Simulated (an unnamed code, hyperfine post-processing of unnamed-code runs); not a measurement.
# MgCr2O4: paramagnetic NMR shifts, part 2 of 2

Aim: the shifts that the unpaired electrons of Cr give to the NMR lines of 25Mg and 17O in MgCr2O4 at 340 K.

What was measured: 25Mg shift 2862 ppm at 320 K, Weiss constant -456.7 K and effective moment 4.25 μB, in “A systematic study of 25Mg NMR in paramagnetic transition metal oxides: applications to Mg-ion battery materials” (2017; doi:10.1039/c6cp06338a). Weiss constant -433 K, in “A systematic study of 25Mg NMR in paramagnetic transition metal oxides: applications to Mg-ion battery materials” (2017; doi:10.1039/c6cp06338a), quoting earlier work.

DFT, PBEsol+U, plane-wave PAW, default files, collinear spin, scalar-relativistic.

So far. Step 2 (The ferromagnetic state): Spin density in the ac plane at fractional y = 0.341, with atoms of O within 0.2 Å of it.

In doubt: where a d or f shell is part filled, a hybrid can land on a higher state (unnamed code), so the values of those runs are not to be relied on.

### Step 3. One ion reversed at a time

Above the ordering point the moments are not free: their couplings set the Weiss constant, which scales every shift. Reversing one ion measures these couplings, and shows at once how much of each shift that ion sends.

input.yaml reads:

```yaml
crystal:
  lattice:
    - [0.0, 4.1644, 4.1644]
    - [4.1644, 0.0, 4.1644]
    - [4.1644, 4.1644, 0.0]
  atoms:
    - { symbol: Cr, position: [0.125, 0.625, 0.125], spin: -2.5 }
    - { symbol: Cr, position: [0.125, 0.125, 0.625], spin: 2.5 }
    - { symbol: Cr, position: [0.625, 0.125, 0.125], spin: 2.5 }
    - { symbol: Cr, position: [0.125, 0.125, 0.125], spin: 2.5 }
    - { symbol: Mg, position: [0.75, 0.75, 0.75] }
    - { symbol: Mg, position: [0.5, 0.5, 0.5] }
    - { symbol: O, position: [0.886285, 0.886285, 0.341145] }
    - { symbol: O, position: [0.363715, 0.908855, 0.363715] }
    - { symbol: O, position: [0.886285, 0.886285, 0.886285] }
    - { symbol: O, position: [0.908855, 0.363715, 0.363715] }
    - { symbol: O, position: [0.886285, 0.341145, 0.886285] }
    - { symbol: O, position: [0.363715, 0.363715, 0.908855] }
    - { symbol: O, position: [0.341145, 0.886285, 0.886285] }
    - { symbol: O, position: [0.363715, 0.363715, 0.363715] }
magnetization:
  spin_polarized: true
kpoints:
  mp_grid: { grid: [5, 5, 5] }
scf:
  lower_state_search: "off"
  occupations: { method: fermi_dirac, width: 0.02 }
hamiltonian:
  xc: pbesol
  hubbard: [{ species: Cr, l: d, u_eff: 3.7 }]
output:
  efg:
    contact_densities: true
    quadrupole_moments_barn: { Cr: -0.15, Mg: 0.1994, O: -0.02558 }
  forces: false
```

Run with:

```sh
> dft run input.yaml --threads 4 --pin off --max-ram 8192MiB --backend cpu --events-out ev --progress --plain --runs-dir out
```

What it wrote:

```text
[a pick of lines, long numbers rounded; other set-up, energy and force rows are left out]
[...]
atom   1  Cr V_zz =    -0.443916   η = 0.0000   by run symmetry: allowed   C_q = +1.6101 MHz
[...]
atom   2  Cr V_zz =    -1.155715   η = 0.4429   by run symmetry: allowed   C_q = +4.1918 MHz
[...]
atom   3  Cr V_zz =    -1.155715   η = 0.4429   by run symmetry: allowed   C_q = +4.1918 MHz
[...]
atom   4  Cr V_zz =    -1.155715   η = 0.4429   by run symmetry: allowed   C_q = +4.1918 MHz
[...]
atom   5  Mg V_zz =    +0.004299   η = 0.0000   by run symmetry: allowed   C_q = +0.0207 MHz
[...]
atom   6  Mg V_zz =    +0.004299   η = 0.0000   by run symmetry: allowed   C_q = +0.0207 MHz
[...]
atom   7  O  V_zz =    -0.854535   η = 0.1764   by run symmetry: allowed   C_q = +0.5285 MHz
[...]
atom   8  O  V_zz =    -0.768583   η = 0.0000   by run symmetry: allowed   C_q = +0.4754 MHz
[...]
atom   9  O  V_zz =    -0.854535   η = 0.1764   by run symmetry: allowed   C_q = +0.5285 MHz
[...]
atom  10  O  V_zz =    -0.854535   η = 0.1764   by run symmetry: allowed   C_q = +0.5285 MHz
[...]
atom  11  O  V_zz =    -0.768583   η = 0.0000   by run symmetry: allowed   C_q = +0.4754 MHz
[...]
atom  12  O  V_zz =    -0.854535   η = 0.1764   by run symmetry: allowed   C_q = +0.5285 MHz
[...]
atom  13  O  V_zz =    -0.854535   η = 0.1764   by run symmetry: allowed   C_q = +0.5285 MHz
[...]
atom  14  O  V_zz =    -0.854535   η = 0.1764   by run symmetry: allowed   C_q = +0.5285 MHz
[...]
Occupation matrices written to <dir>
```

Wall time 30 s (4 threads of Intel Xeon at 2.80GHz (Skylake/Cascade Lake), shared host); peak memory 0.92 GiB.

The parallel state has -21710.0925 eV at zero smearing. Each flip reverses one ion with all its periodic images. It gives an energy and, by half the change of the contact field, the share of that set of ions in each shift at 340 K (ppm; atoms of one site can get unlike shares):

```
atom reversed  energy (eV)  change (meV)   Mg           O
          Cr1  -21710.1266         -34.1  767  -999 / -55
```

In mean-field theory Θ = ΔE (S + 1) / (6 S k_B): Θ = -110 K. Couplings between an ion and its own images are missing, but in this cell they lie beyond the nearest magnetic neighbours. The measured Θ = -456.7 K is used for the shifts.

### Step 4. Cost against result

Spin transfer to the ligands hangs on how far the functional delocalises the open shell, so other levels show how much the fields depend on it.

Contact fields (T) with all moments parallel; times on 4 threads of Intel Xeon at 2.80GHz (Skylake/Cascade Lake), shared host. HSE06 ran on a 4×4×4 mesh, against 5×5×5 for the first row.

```
              level  moment (μB)     time    Mg      O
PBEsol +U Cr 3.7 eV        12.00     14 s  2.18  -2.18
PBEsol +U Cr 4.5 eV        12.00     17 s  2.06  -2.44
PBEsol +U Cr 2.5 eV        12.00     15 s  2.38  -1.80
   HSE06 (in doubt)        12.00  1.7 min  1.93  -1.27
```

### Step 5. From fields to shifts

The shift is δ = B · g μB (S + 1) / (3 k_B (T − Θ)) with g = 2; at 340 K and Θ = -457 K one tesla gives 1405 ppm. The anisotropy is a sum over point dipoles on the Cr ions, scaled alike; on atoms bound to Cr, spin in their own p shell adds an anisotropy that this leaves out.

```
site  nucleus  δ_iso (ppm)  with Θ = 0  with the calculated Θ  reduced anisotropy (ppm)  asymmetry
  Mg     25Mg         3060        7180                   5430                       0.0       0.00
   O      17O        -3060       -7170                  -5420                      -234       0.00
```

The reduced anisotropy is δ_zz − δ_iso, with zz the principal value farthest from δ_iso.

### Step 6. A run that failed

One trial run was spoilt on purpose (a misspelt key).

Changes to input.yaml since step 3:

```diff
@@ -6,6 +6,6 @@
   atoms:
-    - { symbol: Cr, position: [0.125, 0.625, 0.125], spin: -2.5 }
-    - { symbol: Cr, position: [0.125, 0.125, 0.625], spin: 2.5 }
-    - { symbol: Cr, position: [0.625, 0.125, 0.125], spin: 2.5 }
-    - { symbol: Cr, position: [0.125, 0.125, 0.125], spin: 2.5 }
+    - { symbol: Cr, position: [0.125, 0.625, 0.125], spin: 3.0 }
+    - { symbol: Cr, position: [0.125, 0.125, 0.625], spin: 3.0 }
+    - { symbol: Cr, position: [0.625, 0.125, 0.125], spin: 3.0 }
+    - { symbol: Cr, position: [0.125, 0.125, 0.125], spin: 3.0 }
     - { symbol: Mg, position: [0.75, 0.75, 0.75] }
@@ -25,4 +25,5 @@
 scf:
-  lower_state_search: "off"
+  lower_state_searc: "off"
   occupations: { method: fermi_dirac, width: 0.02 }
+  max_iter: 50
 hamiltonian:
@@ -34,2 +35,2 @@
     quadrupole_moments_barn: { Cr: -0.15, Mg: 0.1994, O: -0.02558 }
-  forces: false
+  forces: true
```

What it wrote:

```text
Error: YAML parse error: error: line 26 column 3: unknown field `lower_state_searc`, expected one of max_iter, algorithm, n_extra_bands, self_checks, convergence, lower_state_search, omitted_lower_state_checks, lower_solution_reach, mixing, occupations, eigensolver, initial_density, exx
  --> <input>:26:3
   |
24 |   mp_grid: { grid: [5, 5, 5] }
25 | scf:
26 |   lower_state_searc: "off"
   |   ^ unknown field `lower_state_searc`, expected one of max_iter, algorithm, n_extra_bands, self_checks, convergence, lower_state_search, omitted_lower_state_checks, lower_solution_reach, mixing, occupations, eigensolver, initial_density, exx
27 |   occupations: { method: fermi_dirac, width: 0.02 }
28 |   max_iter: 50
   |
```

Wall time 0.06 s (4 threads); peak memory 0.042 GiB.

The program refused it. It gives no fields.

### Step 7. Calculated and measured

```
                        quantity  T (K)  measured  calculated
                25Mg shift (ppm)    320      2862        3140
              Weiss constant (K)      -    -456.7        -110
effective moment (μB, spin only)      -      4.25        3.87
              Weiss constant (K)      -      -433        -110
```

Shifts are scaled to the temperature of each measurement with the measured Θ. Measured shifts also hold the orbital part, which is left out here.

### Step 8. Summary of results

```
spin of Cr                                   : 1.50
Weiss constant, mean field (rough, not used) : -110 K
25Mg contact shift at 340 K, Θ = -456.7 K    : 3060 ppm
17O contact shift at 340 K, Θ = -456.7 K     : -3060 ppm
```

**Reading.** At 340 K the Cr moments shift 25Mg on Mg by 3060 ppm and 17O on O by -3060 ppm, scaled with the measured Θ. The measured effective moment, which comes from the same fit as the measured Θ, would scale all shifts by 1.20 more. Verdict, on shifts over 150 ppm: 25Mg is off by +10 %. The calculated Θ is 347 K off the measured one, which scales the shifts. Over the levels shown that keep the moment and carry no mark, the field at Mg runs from 2.06 T (PBEsol +U Cr 4.5 eV) to 2.38 T (PBEsol +U Cr 2.5 eV). All this holds only well above the ordering temperature and the strongest exchange, neither of which is computed. The orbital (chemical) shift and the pseudocontact shift from g anisotropy are not included. For anions bound to the magnetic ion the point-dipole anisotropy lacks the spin in their own p orbitals, and their lines are broad and relax fast. The dipole sum is for a spherical crystallite; bulk susceptibility, which broadens real lines, and quadrupolar couplings are left out.

[Logs are printed without paths, hosts, clocks, repeated set-up lines and the standing remarks that a program may print on its own settings, such as how far it seeks lower states.]

[Hosts, paths, dates, database ids (printed as entryN), source tags and the programs' standing remarks are cut or masked in the printed files.]
